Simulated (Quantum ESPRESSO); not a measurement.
# AlN (P6_3mc): zone-centre phonons, part 3 of 3

Which modes does AlN (P6_3mc) have at the zone centre?

Quantum ESPRESSO 7.5; DFT LDA, scalar-relativistic, plane waves, PseudoDojo norm-conserving pseudopotentials.

So far. Step 5 (Linear response at Γ): The acoustic modes at Γ come out as far as 1.2 cm⁻¹ from zero, where they should vanish, a small numerical error; the Born charges miss their sum rule by 0.0026 e, which is good. Step 6 (Modes with the sum rule): The rule moves no optical mode by more than 0.1 cm⁻¹. The relaxed cell has a = 3.082, c = 4.933 Å (conventional setting).

The database entry behind the starting cell differs from later determinations by our own check (inner coordinate u about 0.002 short), so it need not match the best structure at ambient conditions.

### Step 7. Modes along a direction of q (1 0 0)

A longitudinal polar mode sets up a macroscopic field that stiffens it; the term hangs on the direction from which q goes to zero.

The input, dynmat.in:

```
 &input
    fildyn='g.dyn',
    asr='crystal',
    fileig='dynmat.eig',
    q(1)=1.0,
    q(2)=0.0,
    q(3)=0.0,
 /
```

The run is started by

```console
dynmat.x -in dynmat.in > dynmat.out
```

The program printed:

```text
[banner, memory and clock lines left out]
Program DYNMAT v.7.5

     Reading Dynamical Matrix from file g.dyn
     ...Force constants read
     ...epsilon and Z* read
     Acoustic Sum Rule: || Z*(ASR) - Z*(orig)|| =    1.303047E-03
     Acoustic Sum Rule: ||dyn(ASR) - dyn(orig)||=    6.919733E-06

     Polarizability (A^3 units)
     multiply by 0.467386 for Clausius-Mossotti correction
        10.809015   -0.000000    0.000000
         0.000000   10.809015   -0.000000
         0.000000   -0.000000   11.503436

     IR activities are in (D/A)^2/amu units

# mode   [cm-1]    [THz]      IR
    1     -0.00   -0.0000    0.0000
    2     -0.00   -0.0000    0.0000
    3      0.00    0.0000    0.0000
    4    241.57    7.2421    0.0000
    5    241.57    7.2421    0.0000
    6    554.83   16.6334    0.0000
    7    625.38   18.7483   35.6679
    8    672.85   20.1715    0.0000
    9    672.85   20.1715    0.0000
   10    683.53   20.4916   31.4872
   11    735.89   22.0616    0.0000
   12    920.81   27.6051   31.4872

[end of the log left out, with the tail of the file of modes that dynmat.x writes under the same name]
```

Run time: 0.45 s. Hardware: 1 thread of Arm Neoverse V1, shared host.

This step gave:

| Item | Value |
| --- | --- |
| highest mode moved by the LO-TO term | 920.8 cm⁻¹ |

Zone-centre frequencies as printed; negative means imaginary. Modes:

| mode | frequency (cm⁻¹) |
| --- | --- |
| 1 | 0 |
| 2 | 0 |
| 3 | 0 |
| 4 | 241.6 |
| 5 | 241.6 |
| 6 | 554.8 |
| 7 | 625.4 |
| 8 | 672.9 |
| 9 | 672.9 |
| 10 | 683.5 |
| 11 | 735.9 |
| 12 | 920.8 |

The field moves one mode, from 684 to 921 cm⁻¹; the others stay.

### Step 8. Modes along a direction of q (0 0 1)

The input, dynmat.in:

```
 &input
    fildyn='g.dyn',
    asr='crystal',
    fileig='dynmat.eig',
    q(1)=0.0,
    q(2)=0.0,
    q(3)=1.0,
 /
```

The run is started by

```console
dynmat.x -in dynmat.in > dynmat.out
```

The program printed:

```text
[banner, memory and clock lines left out]
Program DYNMAT v.7.5

     Reading Dynamical Matrix from file g.dyn
     ...Force constants read
     ...epsilon and Z* read
     Acoustic Sum Rule: || Z*(ASR) - Z*(orig)|| =    1.303047E-03
     Acoustic Sum Rule: ||dyn(ASR) - dyn(orig)||=    6.919733E-06

     Polarizability (A^3 units)
     multiply by 0.467386 for Clausius-Mossotti correction
        10.809015   -0.000000    0.000000
         0.000000   10.809015   -0.000000
         0.000000   -0.000000   11.503436

     IR activities are in (D/A)^2/amu units

# mode   [cm-1]    [THz]      IR
    1     -0.00   -0.0000    0.0000
    2     -0.00   -0.0000    0.0000
    3     -0.00   -0.0000    0.0000
    4    241.57    7.2421    0.0000
    5    241.57    7.2421    0.0000
    6    554.83   16.6334    0.0000
    7    672.85   20.1715    0.0000
    8    672.85   20.1715    0.0000
    9    683.53   20.4916   31.4872
   10    683.53   20.4916   31.4872
   11    735.89   22.0616    0.0000
   12    895.54   26.8476   35.6679

[end of the log left out, with the tail of the file of modes that dynmat.x writes under the same name]
```

The job ended after 0.45 s (1 thread).

This step gave:

```
highest mode moved by the LO-TO term : 895.5 cm⁻¹
```

Zone-centre frequencies as printed; negative means imaginary. Modes:

| mode | frequency (cm⁻¹) |
| --- | --- |
| 1 | 0 |
| 2 | 0 |
| 3 | 0 |
| 4 | 241.6 |
| 5 | 241.6 |
| 6 | 554.8 |
| 7 | 672.9 |
| 8 | 672.9 |
| 9 | 683.5 |
| 10 | 683.5 |
| 11 | 735.9 |
| 12 | 895.5 |

The field moves one mode, from 625 to 896 cm⁻¹; the others stay.

### Step 9. Modes along a direction of q (1 1 1)

The input, dynmat.in:

```
 &input
    fildyn='g.dyn',
    asr='crystal',
    fileig='dynmat.eig',
    q(1)=1.0,
    q(2)=1.0,
    q(3)=1.0,
 /
```

The run is started by

```console
dynmat.x -in dynmat.in > dynmat.out
```

The program printed:

```text
[banners, grids, parts of the stress and lines that vanish by symmetry left out]
[banner, memory and clock lines left out]
Program DYNMAT v.7.5

     Reading Dynamical Matrix from file g.dyn
     ...Force constants read
     ...epsilon and Z* read
     Acoustic Sum Rule: || Z*(ASR) - Z*(orig)|| =    1.303047E-03
     Acoustic Sum Rule: ||dyn(ASR) - dyn(orig)||=    6.919733E-06

     Polarizability (A^3 units)
     multiply by 0.467386 for Clausius-Mossotti correction
        10.809015   -0.000000    0.000000
         0.000000   10.809015   -0.000000
         0.000000   -0.000000   11.503436

     IR activities are in (D/A)^2/amu units

# mode   [cm-1]    [THz]      IR
    1     -0.00   -0.0000    0.0000
    2      0.00    0.0000    0.0000
[...]
11    735.89   22.0616    0.0000
   12    913.23   27.3779   32.6568

[end of the log left out, with the tail of the file of modes that dynmat.x writes under the same name]
```

It took 0.45 s on 1 thread.

Numbers from this step:

```yaml
highest_mode_moved_by_the_lo_to_term: 913.2 cm⁻¹
```

Zone-centre frequencies as printed; negative means imaginary. Modes:

| mode | frequency (cm⁻¹) |
| --- | --- |
| 1 | 0 |
| 2 | 0 |
| 3 | 0 |
| 4 | 241.6 |
| 5 | 241.6 |
| 6 | 554.8 |
| 7 | 644.5 |
| 8 | 672.9 |
| 9 | 672.9 |
| 10 | 683.5 |
| 11 | 735.9 |
| 12 | 913.2 |

The field moves 2 modes; the highest of them now lies at 913 cm⁻¹, where the highest that moved away lay at 684.

### Step 10. Results

```yaml
space_group_after_relaxation: P6_3mc
volume_per_atom: 10.1 Å³
gap_on_the_k_mesh: 4.49 eV
highest_optical_zone_centre_mode_no_lo_to_term: 735.9 cm⁻¹
lowest_optical_zone_centre_mode: 241.6 cm⁻¹
highest_mode_moved_by_the_lo_to_term: 920.8 cm⁻¹
mean_high_frequency_dielectric_constant: 4.42
largest_born_charge_in_size_third_of_the_trace: 2.56 e
mean_static_dielectric_constant: 8.38
imaginary_optical_modes_at_the_zone_centre_no_q_mesh_in_this_session: none
```

In words: At the LDA level the optical modes of AlN (P6_3mc) at the zone centre (no LO-TO term) run from 242 to 736 cm⁻¹. Along the directions run, the highest mode that the macroscopic field moves lies at 921 cm⁻¹. Lattice motion raises the mean dielectric constant from 4.419 to 8.378. The Born charge of N is -2.562 e against a formal charge of -3, somewhat under it. Of the 9 optical modes, 4 are Raman active alone, 2 are silent and 3 are both infrared and Raman active. These are harmonic frequencies at zero temperature: anharmonic shifts and linewidths and thermal expansion are left out.

Comparison with the measured values:

| quantity | measured | LDA PseudoDojo norm-conserving, Quantum ESPRESSO |
| --- | --- | --- |
| lattice constant a (Å) | 3.111 | 3.082 (-0.9 %) |
| Raman mode, E2(low), bond-bending E2^1 (cm⁻¹) | 249 | 242 (-3.0 %) |
| Raman mode, A1(TO) (cm⁻¹) | 610 | 625 (+2.5 %) |
| Raman mode, E2(high), E2^2 (cm⁻¹) | 657 | 673 (+2.4 %) |
| Raman mode, E1(TO) (cm⁻¹) | 669 | 684 (+2.2 %) |

Measured values from arxiv:1112.6088 (2011) and arxiv:cond-mat/0301045 (2003).

**Verdict.** Measured modes were matched to the nearest mode of that symmetry; at LDA PseudoDojo norm-conserving, Quantum ESPRESSO, 4 of them have a partner, and the computed frequencies miss them by 2.5 % on average (mean signed +1.0 %), which is good agreement. The lattice constant a is off by -0.9 %: fair agreement. The grades are ours: good and fair within 0.7 and 1.5 % for the lattice constant a and 3 and 7 % for the Raman mode. For lattice constants and Raman mode the calculation has a static lattice, without zero-point motion or thermal expansion (measured at up to 300 K).

[Host names and launcher messages were left out of these logs when they were recorded.]

[Logs are printed without paths, hosts, clocks, repeated set-up lines and the standing remarks that a program may print on its own settings, such as how far it seeks lower states.]

[Hosts, paths, dates, database ids (printed as entryN), source tags and the programs' standing remarks are cut or masked in the printed files.]
